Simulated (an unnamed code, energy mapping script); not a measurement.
# MnO (Manganosite): J from the energies of magnetic orders, part 2 of 3

How strongly do the moments of MnO (Manganosite) couple under PBE+U (4 eV)? The plan is to run several orders and fit a Heisenberg model.

PBE with U = 4 eV on Mn d, ortho-atomic projectors; plane waves, U on orthogonalised atomic orbitals unless named otherwise, collinear spin, no spin–orbit coupling.

So far. Step 4 (Run 1 (parallel; cell A, 4 atoms)): The run ends ferromagnetic.

**5. Order 2: compensated +−, cell A of 4 atoms**

This order reverses 8 of the 12 neighbours at 3.14 Å, 0 of the 6 neighbours at 4.45 Å and 16 of the 24 neighbours at 5.45 Å, counted for an average magnetic atom.

input.yaml reads:

```yaml
crystal:
  lattice:
    - [0.0, -2.223, -2.223]
    - [0.0, 2.223, -2.223]
    - [4.446, 0.0, 0.0]
  atoms:
    - { symbol: Mn, position: [0.5, 0.5, 0.5], spin: 4.5 }
    - { symbol: Mn, position: [0.0, 0.0, 0.0], spin: -4.5 }
    - { symbol: O, position: [0.5, 0.5, 0.0] }
    - { symbol: O, position: [0.0, 0.0, 0.5] }
magnetization:
  spin_polarized: true
kpoints:
  mp_grid: { grid: [11, 11, 8] }
hamiltonian:
  xc: pbe
  hubbard:
    sites:
      - { species: Mn, l: d, u_eff: 4.0 }
      - { site: 0, l: d, u_eff: 4.0, starting_ns: [{ spin: up, occupation_matrix: mn1_major }, { spin: down, occupation_matrix: mn1_minor }] }
      - { site: 1, l: d, u_eff: 4.0, starting_ns: [{ spin: up, occupation_matrix: mn1_minor }, { spin: down, occupation_matrix: mn1_major }] }
    projectors: ortho-atomic
    occupation_matrices:
      mn1_major:
        matrix:
          - [0.995, 0.0, 0.0, 0.0, 0.0]
          - [0.0, 0.999, 0.0, 0.0, 0.0]
          - [0.0, 0.0, 0.999, 0.0, 0.0]
          - [0.0, 0.0, 0.0, 0.995, 0.0]
          - [0.0, 0.0, 0.0, 0.0, 0.999]
      mn1_minor:
        matrix:
          - [0.097, 0.0, 0.0, 0.0, 0.0]
          - [0.0, 0.032, 0.0, 0.0, 0.0]
          - [0.0, 0.0, 0.032, 0.0, 0.0]
          - [0.0, 0.0, 0.0, 0.097, 0.0]
          - [0.0, 0.0, 0.0, 0.0, 0.032]
scf:
  occupations: { method: fermi_dirac, width: 0.05 }
output:
  eigenvalues: true
  write_density: true
  write_potential: true
  elf: true
  volumetric_format: npy
```

Command:

```bash
$ dft run input.yaml --threads 4 --pin off --max-ram 8192MiB --backend cpu --events-out ev --progress --plain --runs-dir out
```

Numbers of over 12 decimals in the logs are rounded to 6 here.

The program printed:

```text
[...]
Crystal: 4 atoms, lattice volume = 43.942 Å³
Basis set: ecut = 420 eV, 855 PW (Γ)
Bands: 31, of which v1, the nominal top of the filled ones, is band 21 counted from 1 (20 counted from 0)
Symmetry: 16 space group operations
[...]
k-points: 105 of 968
[...]
Starting moments: Σ|m| = 9 μB on 2 of 4 sites
Starting magnetic order: antiferromagnet; a translation exchanges its spin sublattices: spin-degenerate at every k-point
[...]
SCF iter   1: F=—  HF=-8932.781762 eV  |F-HF|=—  |Δ(HF+E_count)|=         —  Δρ=9.59e-2 (↑9.59e-2 ↓9.59e-2)  dr2=1.15e1  dr2_m=4.76e-1  M=0.000 μB ∫|m|=9.318 μB  β_m=1.00  ethr=3.10e-3  ⟨swp⟩=4.3  Hψ=11128  notcnv=0  defer=9
[...]
SCF iter  10: F=-8931.076120 eV  HF=-8931.076120 eV  |F-HF|=4.89e-8  |Δ(HF+E_count)|=   5.77e-8  Δρ=1.09e-5 (↑1.09e-5 ↓1.09e-5)  dr2=3.93e-9  dr2_m=4.51e-8  M=0.000 μB ∫|m|=9.666 μB  ethr=2.38e-10  ⟨swp⟩=6.1  Hψ=12688  notcnv=0
SCF 1 converged in 10 iterations: F = -8931.076120 eV  dr2 = 3.93e-9
[...]
SCF converged after 10 iterations
Magnetization: 0.0000 μB (21.0000 up, 21.0000 down)
Absolute magnetization: 9.6657 μB (∫|ρ↑−ρ↓|, with the PAW one-centre terms)
[...]
Per-site moments (μB) at R_I (Å): [(4.267598, 0.9169875), (-4.267598, 0.9169875), (-0.058058, 0.9169875), (0.058058, 0.9169875)]
Free energy (F): -8931.076120 eV
[...]
Internal energy: -8931.076112 eV  (E = F + TS)
E sigma→0 (E₀):  -8931.076116 eV
Entropy (-TS):   -0.000008 eV (-0.002 meV/atom)
Fermi energy:    13.231295 eV
[...]
--- Specified on-site occupations, and those of the state reported ---
  electrons in the specified blocks: 10.5540 specified, 10.5462 found
[...]
--- Band table (eV; the first three rows and the last of 210) ---
  k-point 0 ↑: bands = [... 17 lower, 9.1306, 10.1906, 10.1941, 10.1941, 13.5003, 15.1839, 16.6600, 16.7077, ... 6 higher]
  k-point 1 ↑: bands = [... 17 lower, 9.2278, 10.2122, 10.2181, 10.2181, 13.9049, 15.1726, 16.6581, 16.7622, ... 6 higher]
  k-point 2 ↑: bands = [... 17 lower, 9.3751, 10.2890, 10.2890, 10.3248, 14.8142, 15.1453, 16.6536, 16.8677, ... 6 higher]
  k-point 104 ↓: bands = [... 17 lower, 9.4747, 9.6564, 9.6790, 11.3547, 16.3545, 16.3763, 17.0634, 17.6288, ... 6 higher]
Occupation matrices written to <dir>
```

It took 3 s on 4 threads of Arm Neoverse V1, shared host; peak memory 0.5 GiB; 11 s of CPU time.

Spin moment in the sphere by atom:

| atom | spin moment in the sphere (μB) |
| --- | --- |
| Mn1 | 4.27 |
| Mn2 | -4.27 |
| O3 | -0.06 |
| O4 | 0.06 |

The run ends antiferromagnetic, 55.94 meV a magnetic atom below the parallel order of its cell.

Spin density in the ac plane of the conventional cell at fractional y = 0.000, with atoms of Mn and O within 0.2 Å of it.

Values in e/Å³, 14 rows by 14 columns, each cell a mean:
```
-6.2 -2.7 -0.6 -0.1  0.0  0.0  0.1  0.1  0.1  0.0  0.0 -0.3 -1.3 -4.7
-1.7 -0.9 -0.3 -0.1  0.0  0.0  0.0  0.0  0.0  0.0  0.0 -0.1 -0.5 -1.3
-0.3 -0.2 -0.1  0.0  0.0  0.0  0.0  0.0  0.0  0.0  0.0 -0.1 -0.1 -0.3
 0.0  0.0  0.0  0.0  0.0  0.1  0.1  0.1  0.1  0.0  0.0  0.0  0.0  0.0
 0.0  0.0  0.0  0.0  0.1  0.3  0.6  0.7  0.4  0.2  0.0  0.0  0.0  0.0
 0.0  0.0  0.0  0.0  0.2  0.9  2.7  3.6  1.7  0.4  0.1  0.0  0.0  0.0
-0.1 -0.1  0.0  0.0  0.3  1.7  6.2  8.2  3.6  0.7  0.1  0.0  0.0 -0.1
-0.1 -0.1  0.0  0.0  0.3  1.3  4.7  6.2  2.7  0.6  0.1  0.0  0.0 -0.1
 0.0  0.0  0.0  0.0  0.1  0.5  1.3  1.7  0.9  0.3  0.1  0.0  0.0  0.0
 0.0  0.0  0.0  0.0  0.1  0.1  0.3  0.3  0.2  0.1  0.0  0.0  0.0  0.0
-0.1 -0.1  0.0  0.0  0.0  0.0  0.0  0.0  0.0  0.0  0.0  0.0 -0.1 -0.1
-0.7 -0.4 -0.2  0.0  0.0  0.0  0.0  0.0  0.0  0.0  0.0 -0.1 -0.3 -0.6
-3.6 -1.7 -0.4 -0.1  0.0  0.0  0.0  0.0  0.0  0.0  0.0 -0.2 -0.9 -2.7
-8.2 -3.6 -0.7 -0.1  0.0  0.0  0.1  0.1  0.1  0.0  0.0 -0.3 -1.7 -6.2
```
Columns run along a (4.4 Å), rows up along c (4.4 Å), edges of the conventional cell, whose origin can differ from the input's. Atoms in or near the plane, at fractional coordinates: Mn at (0.50, 0.50), Mn at (0.00, 0.00), O at (0.00, 0.50), O at (0.50, 0.00).

ELF in the ac plane of the conventional cell at fractional y = 0.000, with atoms of Mn and O within 0.2 Å of it. It is the smooth field of the valence electrons, not physical close to the nuclei.

Ten even steps from '0' (0.10) to '9' (0.87), each cell a mean:
```
97305976882158
64104888861025
10001455520001
22100000000012
87410133200268
88720478620488
38821699830585
68821589730587
88610256410488
55200011000145
00000122210000
32002688741013
86204888972047
98305954882169
```
Columns run along a (4.4 Å), rows up along c (4.4 Å), edges of the conventional cell, whose origin can differ from the input's. Atoms in or near the plane, at fractional coordinates: Mn at (0.50, 0.50), Mn at (0.00, 0.00), O at (0.00, 0.50), O at (0.50, 0.00).

**6. Another try at this order**

The input is changed once more, to see how this run answers a poor choice.

input.yaml, the sections that differ from step 5:

```yaml
hamiltonian:
  xc: pbe
  hubbard: { sites: [{ species: O, l: f, u_eff: 4.0 }] }
scf:
  occupations: { method: fermi_dirac, width: 0.05 }
  max_iter: 80
output:
  eigenvalues: true
# crystal, magnetization, kpoints: as in step 5
```

The program printed:

```text
Error: inconsistent input (hamiltonian.hubbard.sites[].l, hamiltonian.hubbard.sites[].shell): the file of O doesn't list 4f, and it can't be added: PBE doesn't bind the shell 4f of the free atom, whose level lies at +1.15 eV. Type an atom or ion with it (hamiltonian.pseudopotentials.projection_atoms), take another file or name another shell
```

The job ended after 0.08 s (4 threads; peak memory 0.077 GiB).

The program refused the input before any cycle.

The program's message: “Error: inconsistent input (hamiltonian.hubbard.sites[].l, hamiltonian.hubbard.sites[].shell): the file of O doesn't list 4f, and it can't be added: PBE doesn't bind the shell 4f of the free atom, whos …”

The change that led to it: hamiltonian.hubbard.

**7. Order 3: parallel, cell B of 4 atoms**

The parallel order again, as the reference for this cell.

This run holds the same structure in another cell (c 4.446 → 5.445 Å, α 90.0 → 73.2°, β 90.0 → 73.2°, γ 90.0 → 60.0°).

input.yaml reads:

```yaml
crystal:
  lattice:
    - [0.0, -2.223, -2.223]
    - [-2.223, 0.0, -2.223]
    - [2.223, 2.223, -4.446]
  atoms:
    - { symbol: Mn, position: [0.5, 0.5, 0.5], spin: 4.5 }
    - { symbol: Mn, position: [0.0, 0.0, 0.0], spin: 4.5 }
    - { symbol: O, position: [0.75, 0.75, 0.75] }
    - { symbol: O, position: [0.25, 0.25, 0.25] }
magnetization:
  spin_polarized: true
kpoints:
  mp_grid: { grid: [13, 13, 13] }
hamiltonian:
  xc: pbe
  hubbard:
    sites:
      - { species: Mn, l: d, u_eff: 4.0 }
      - { site: 0, l: d, u_eff: 4.0, starting_ns: [{ spin: up, occupation_matrix: mn1_major }, { spin: down, occupation_matrix: mn1_minor }] }
      - { site: 1, l: d, u_eff: 4.0, starting_ns: [{ spin: up, occupation_matrix: mn1_major }, { spin: down, occupation_matrix: mn1_minor }] }
    projectors: ortho-atomic
    occupation_matrices:
      mn1_major:
        matrix:
          - [0.995, 0.0, 0.0, 0.0, 0.0]
          - [0.0, 0.999, 0.0, 0.0, 0.0]
          - [0.0, 0.0, 0.999, 0.0, 0.0]
          - [0.0, 0.0, 0.0, 0.995, 0.0]
          - [0.0, 0.0, 0.0, 0.0, 0.999]
      mn1_minor:
        matrix:
          - [0.097, 0.0, 0.0, 0.0, 0.0]
          - [0.0, 0.032, 0.0, 0.0, 0.0]
          - [0.0, 0.0, 0.032, 0.0, 0.0]
          - [0.0, 0.0, 0.0, 0.097, 0.0]
          - [0.0, 0.0, 0.0, 0.0, 0.032]
scf:
  occupations: { method: fermi_dirac, width: 0.05 }
output:
  eigenvalues: true
```

The program printed:

```text
[...]
Crystal: 4 atoms, lattice volume = 43.942 Å³
Basis set: ecut = 420 eV, 845 PW (Γ)
Bands: 31, of which v1, the nominal top of the filled ones, is band 21 counted from 1 (20 counted from 0)
Symmetry: 24 space group operations
[...]
k-points: 231 of 2197
[...]
Starting moments: Σ|m| = 9 μB on 2 of 4 sites
[...]
k-point 1 ↑: bands = [... 17 lower, 8.4367, 8.8628, 8.8628, 9.9474, 9.9713, 10.1238, 10.1238, 12.7814, ... 6 higher]
  k-point 2 ↑: bands = [... 17 lower, 8.2902, 8.8247, 8.8247, 9.7459, 9.9037, 10.3450, 10.3450, 12.6957, ... 6 higher]
  k-point 230 ↓: bands = [... 17 lower, 16.1277, 17.0194, 17.1334, 17.3876, 17.4172, 17.4567, 17.5119, 17.9659, ... 6 higher]
Occupation matrices written to <dir>
[key lines of the parts left out:]
SCF converged after 11 iterations
Magnetization: 10.0000 μB (26.0000 up, 16.0000 down)
Free energy (F): -8930.963829 eV
Fermi energy:    13.001355 eV
```

Run time: 12 s. Hardware: 4 threads; peak memory 0.74 GiB.

The run ends ferromagnetic. For each magnetic atom its energy differs from the parallel run of the first cell by 0.26 meV, an error that one common reference would have brought in.

**8. Run 4 (compensated +−; cell B, 4 atoms)**

This order reverses 6 of the 12 neighbours at 3.14 Å, 6 of the 6 neighbours at 4.45 Å and 12 of the 24 neighbours at 5.45 Å, counted for an average magnetic atom.

Edit input.yaml of step 7 so:

```diff
@@ -7,3 +7,3 @@
     - { symbol: Mn, position: [0.5, 0.5, 0.5], spin: 4.5 }
-    - { symbol: Mn, position: [0.0, 0.0, 0.0], spin: 4.5 }
+    - { symbol: Mn, position: [0.0, 0.0, 0.0], spin: -4.5 }
     - { symbol: O, position: [0.75, 0.75, 0.75] }
@@ -20,3 +20,3 @@
       - { site: 0, l: d, u_eff: 4.0, starting_ns: [{ spin: up, occupation_matrix: mn1_major }, { spin: down, occupation_matrix: mn1_minor }] }
-      - { site: 1, l: d, u_eff: 4.0, starting_ns: [{ spin: up, occupation_matrix: mn1_major }, { spin: down, occupation_matrix: mn1_minor }] }
+      - { site: 1, l: d, u_eff: 4.0, starting_ns: [{ spin: up, occupation_matrix: mn1_minor }, { spin: down, occupation_matrix: mn1_major }] }
     projectors: ortho-atomic
```

The program printed:

```text
[...]
Crystal: 4 atoms, lattice volume = 43.942 Å³
Basis set: ecut = 420 eV, 845 PW (Γ)
Bands: 31, of which v1, the nominal top of the filled ones, is band 21 counted from 1 (20 counted from 0)
Symmetry: 12 space group operations
[...]
k-points: 231 of 2197
[...]
Starting moments: Σ|m| = 9 μB on 2 of 4 sites
[...]
k-point 1 ↑: bands = [... 17 lower, 10.1001, 10.1001, 11.2596, 11.2596, 13.6939, 16.4941, 16.6141, 16.6141, ... 6 higher]
  k-point 2 ↑: bands = [... 17 lower, 9.9717, 9.9717, 11.3847, 11.3847, 14.0043, 16.4056, 16.6055, 16.6055, ... 6 higher]
  k-point 230 ↓: bands = [... 17 lower, 9.6239, 9.6721, 11.2058, 11.4086, 16.6872, 16.7141, 17.0837, 17.4945, ... 6 higher]
Occupation matrices written to <dir>
[key lines of the parts left out:]
SCF converged after 11 iterations
Magnetization: 0.0000 μB (21.0000 up, 21.0000 down)
Free energy (F): -8931.117385 eV
Fermi energy:    12.769395 eV
```

The job ended after 6.7 s (4 threads; peak memory 0.71 GiB; 26 s of CPU time).

The run ends antiferromagnetic, 76.84 meV a magnetic atom below the parallel order of its cell.

**9. Run 5 (parallel; cell C, 6 atoms)**

The parallel order again, as the reference for this cell.

input.yaml reads:

```yaml
crystal:
  lattice:
    - [0.0, 2.223, 2.223]
    - [-2.223, 0.0, -2.223]
    - [-4.446, -4.446, 4.446]
  atoms:
    - { symbol: Mn, position: [0.0, 0.0, 0.0], spin: 4.5 }
    - { symbol: Mn, position: [0.333333333, 0.666666667, 0.666666667], spin: 4.5 }
    - { symbol: Mn, position: [0.666666667, 0.333333333, 0.333333333], spin: 4.5 }
    - { symbol: O, position: [0.666666667, 0.333333333, 0.833333333] }
    - { symbol: O, position: [0.0, 0.0, 0.5] }
    - { symbol: O, position: [0.333333333, 0.666666667, 0.166666667] }
magnetization:
  spin_polarized: true
kpoints:
  mp_grid: { grid: [13, 13, 5] }
hamiltonian:
  xc: pbe
  hubbard:
    sites:
      - { species: Mn, l: d, u_eff: 4.0 }
      - { site: 0, l: d, u_eff: 4.0, starting_ns: [{ spin: up, occupation_matrix: mn1_major }, { spin: down, occupation_matrix: mn1_minor }] }
      - { site: 1, l: d, u_eff: 4.0, starting_ns: [{ spin: up, occupation_matrix: mn1_major }, { spin: down, occupation_matrix: mn1_minor }] }
      - { site: 2, l: d, u_eff: 4.0, starting_ns: [{ spin: up, occupation_matrix: mn1_major }, { spin: down, occupation_matrix: mn1_minor }] }
    projectors: ortho-atomic
    occupation_matrices:
      mn1_major:
        matrix:
          - [0.995, 0.0, 0.0, 0.0, 0.0]
          - [0.0, 0.999, 0.0, 0.0, 0.0]
          - [0.0, 0.0, 0.999, 0.0, 0.0]
          - [0.0, 0.0, 0.0, 0.995, 0.0]
          - [0.0, 0.0, 0.0, 0.0, 0.999]
      mn1_minor:
        matrix:
          - [0.097, 0.0, 0.0, 0.0, 0.0]
          - [0.0, 0.032, 0.0, 0.0, 0.0]
          - [0.0, 0.0, 0.032, 0.0, 0.0]
          - [0.0, 0.0, 0.0, 0.097, 0.0]
          - [0.0, 0.0, 0.0, 0.0, 0.032]
scf:
  occupations: { method: fermi_dirac, width: 0.05 }
output:
  eigenvalues: true
```

The program printed:

```text
[...]
Crystal: 6 atoms, lattice volume = 65.913 Å³
Basis set: ecut = 420 eV, 1261 PW (Γ)
Bands: 46, of which v1, the nominal top of the filled ones, is band 32 counted from 1 (31 counted from 0)
Symmetry: 36 space group operations
[...]
k-points: 91 of 845
[...]
Starting moments: Σ|m| = 13.5 μB on 3 of 6 sites
[...]
k-point 1 ↑: bands = [... 28 lower, 8.7909, 8.7909, 9.4621, 9.8040, 9.8469, 10.2771, 10.2771, 11.8562, ... 10 higher]
  k-point 2 ↑: bands = [... 28 lower, 8.8662, 8.8662, 9.3718, 9.4737, 9.9773, 10.7799, 10.7799, 11.3344, ... 10 higher]
  k-point 90 ↓: bands = [... 28 lower, 16.7230, 16.9205, 17.2362, 17.3537, 17.4221, 17.5067, 17.5335, 17.6331, ... 10 higher]
Occupation matrices written to <dir>
[key lines of the parts left out:]
SCF converged after 12 iterations
Magnetization: 15.0000 μB (39.0000 up, 24.0000 down)
Free energy (F): -13396.445777 eV
Fermi energy:    12.999528 eV
```

The job ended after 11 s (4 threads; peak memory 0.7 GiB).

The run ends ferromagnetic. For each magnetic atom its energy differs from the parallel run of the first cell by 0.25 meV, an error that one common reference would have brought in.

**10. Uncompensated ++− start in cell C (6 atoms)**

This order reverses 4 of the 12 neighbours at 3.14 Å, 4 of the 6 neighbours at 4.45 Å and 12 of the 24 neighbours at 5.45 Å, counted for an average magnetic atom.

Edit input.yaml of step 9 so:

```diff
@@ -8,3 +8,3 @@
     - { symbol: Mn, position: [0.333333333, 0.666666667, 0.666666667], spin: 4.5 }
-    - { symbol: Mn, position: [0.666666667, 0.333333333, 0.333333333], spin: 4.5 }
+    - { symbol: Mn, position: [0.666666667, 0.333333333, 0.333333333], spin: -4.5 }
     - { symbol: O, position: [0.666666667, 0.333333333, 0.833333333] }
@@ -23,3 +23,3 @@
       - { site: 1, l: d, u_eff: 4.0, starting_ns: [{ spin: up, occupation_matrix: mn1_major }, { spin: down, occupation_matrix: mn1_minor }] }
-      - { site: 2, l: d, u_eff: 4.0, starting_ns: [{ spin: up, occupation_matrix: mn1_major }, { spin: down, occupation_matrix: mn1_minor }] }
+      - { site: 2, l: d, u_eff: 4.0, starting_ns: [{ spin: up, occupation_matrix: mn1_minor }, { spin: down, occupation_matrix: mn1_major }] }
     projectors: ortho-atomic
```

The program printed:

```text
[...]
Crystal: 6 atoms, lattice volume = 65.913 Å³
Basis set: ecut = 420 eV, 1261 PW (Γ)
Bands: 46, of which v1, the nominal top of the filled ones, is band 32 counted from 1 (31 counted from 0)
Symmetry: 12 space group operations
[...]
k-points: 91 of 845
[...]
Starting moments: Σ|m| = 13.5 μB on 3 of 6 sites
[...]
k-point 1 ↑: bands = [... 28 lower, 9.9012, 9.9012, 10.8192, 10.8192, 12.2673, 12.2673, 13.6692, 15.9567, ... 10 higher]
  k-point 2 ↑: bands = [... 28 lower, 9.6880, 9.7194, 11.1040, 11.1040, 12.1450, 12.1450, 14.3991, 15.3709, ... 10 higher]
  k-point 90 ↓: bands = [... 28 lower, 11.3026, 16.3630, 16.4027, 16.7846, 17.0702, 17.1705, 17.2942, 17.3191, ... 10 higher]
Occupation matrices written to <dir>
[key lines of the parts left out:]
SCF converged after 15 iterations
Magnetization: 5.0000 μB (34.0000 up, 29.0000 down)
Free energy (F): -13396.605971 eV
Fermi energy:    12.899424 eV
```

It took 16 s on 4 threads; peak memory 0.72 GiB; 60 s of CPU time.

The run ends ferrimagnetic, 53.46 meV a magnetic atom below the parallel order of its cell.

**11. Order 7: parallel, cell D of 6 atoms**

A new cell needs its own zero of energy.

This run holds the same structure in another cell (b 3.144 → 4.446 Å, c 7.701 → 5.445 Å, α 90.0 → 114.1°, β 90.0 → 106.8°, γ 120.0 → 90.0°).

input.yaml reads:

```yaml
crystal:
  lattice:
    - [0.0, -2.223, -2.223]
    - [-4.446, 0.0, 0.0]
    - [2.223, 4.446, -2.223]
  atoms:
    - { symbol: Mn, position: [0.666666667, 0.666666667, 0.333333333], spin: 4.5 }
    - { symbol: Mn, position: [0.333333333, 0.333333333, 0.666666667], spin: 4.5 }
    - { symbol: Mn, position: [0.0, 0.0, 0.0], spin: 4.5 }
    - { symbol: O, position: [0.666666667, 0.166666667, 0.333333333] }
    - { symbol: O, position: [0.333333333, 0.833333333, 0.666666667] }
    - { symbol: O, position: [0.0, 0.5, 0.0] }
magnetization:
  spin_polarized: true
kpoints:
  mp_grid: { grid: [12, 12, 12] }
hamiltonian:
  xc: pbe
  hubbard:
    sites:
      - { species: Mn, l: d, u_eff: 4.0 }
      - { site: 0, l: d, u_eff: 4.0, starting_ns: [{ spin: up, occupation_matrix: mn1_major }, { spin: down, occupation_matrix: mn1_minor }] }
      - { site: 1, l: d, u_eff: 4.0, starting_ns: [{ spin: up, occupation_matrix: mn1_major }, { spin: down, occupation_matrix: mn1_minor }] }
      - { site: 2, l: d, u_eff: 4.0, starting_ns: [{ spin: up, occupation_matrix: mn1_major }, { spin: down, occupation_matrix: mn1_minor }] }
    projectors: ortho-atomic
    occupation_matrices:
      mn1_major:
        matrix:
          - [0.995, 0.0, 0.0, 0.0, 0.0]
          - [0.0, 0.999, 0.0, 0.0, 0.0]
          - [0.0, 0.0, 0.999, 0.0, 0.0]
          - [0.0, 0.0, 0.0, 0.995, 0.0]
          - [0.0, 0.0, 0.0, 0.0, 0.999]
      mn1_minor:
        matrix:
          - [0.097, 0.0, 0.0, 0.0, 0.0]
          - [0.0, 0.032, 0.0, 0.0, 0.0]
          - [0.0, 0.0, 0.032, 0.0, 0.0]
          - [0.0, 0.0, 0.0, 0.097, 0.0]
          - [0.0, 0.0, 0.0, 0.0, 0.032]
scf:
  occupations: { method: fermi_dirac, width: 0.05 }
output:
  eigenvalues: true
```

The program printed:

```text
[...]
Crystal: 6 atoms, lattice volume = 65.913 Å³
Basis set: ecut = 420 eV, 1273 PW (Γ)
Bands: 46, of which v1, the nominal top of the filled ones, is band 32 counted from 1 (31 counted from 0)
Symmetry: 24 space group operations
[...]
k-points: 280 of 1728
[...]
Starting moments: Σ|m| = 13.5 μB on 3 of 6 sites
[...]
k-point 1 ↑: bands = [... 28 lower, 8.8820, 8.9382, 9.7609, 9.9680, 10.0563, 10.0969, 10.2019, 10.2200, ... 10 higher]
  k-point 2 ↑: bands = [... 28 lower, 8.9463, 9.0010, 9.5761, 9.8497, 10.1109, 10.1393, 10.2262, 10.2533, ... 10 higher]
  k-point 279 ↓: bands = [... 28 lower, 16.9077, 16.9077, 17.1157, 17.3262, 17.3262, 17.7152, 17.7745, 17.8131, ... 10 higher]
Occupation matrices written to <dir>
[key lines of the parts left out:]
SCF converged after 12 iterations
Magnetization: 15.0000 μB (39.0000 up, 24.0000 down)
Free energy (F): -13396.445714 eV
Fermi energy:    13.011233 eV
```

Elapsed: 35 s, on 4 threads; peak memory 1.5 GiB.

The run ends ferromagnetic. For each magnetic atom its energy differs from the parallel run of the first cell by 0.27 meV, an error that one common reference would have brought in.

(Part 2 of 3 ends here.)

[Logs and program files are shortened in this print: banners, set-up blocks, solver, clock and traceback lines can be left out without a mark of their own.]

[Logs are printed without paths, hosts, clocks, repeated set-up lines and the standing remarks that a program may print on its own settings, such as how far it seeks lower states.]

[Hosts, paths, dates, database ids (printed as entryN), source tags and the programs' standing remarks are cut or masked in the printed files.]

[Where a cell is said to come from a database of computed structures, the database is the Materials Project.]
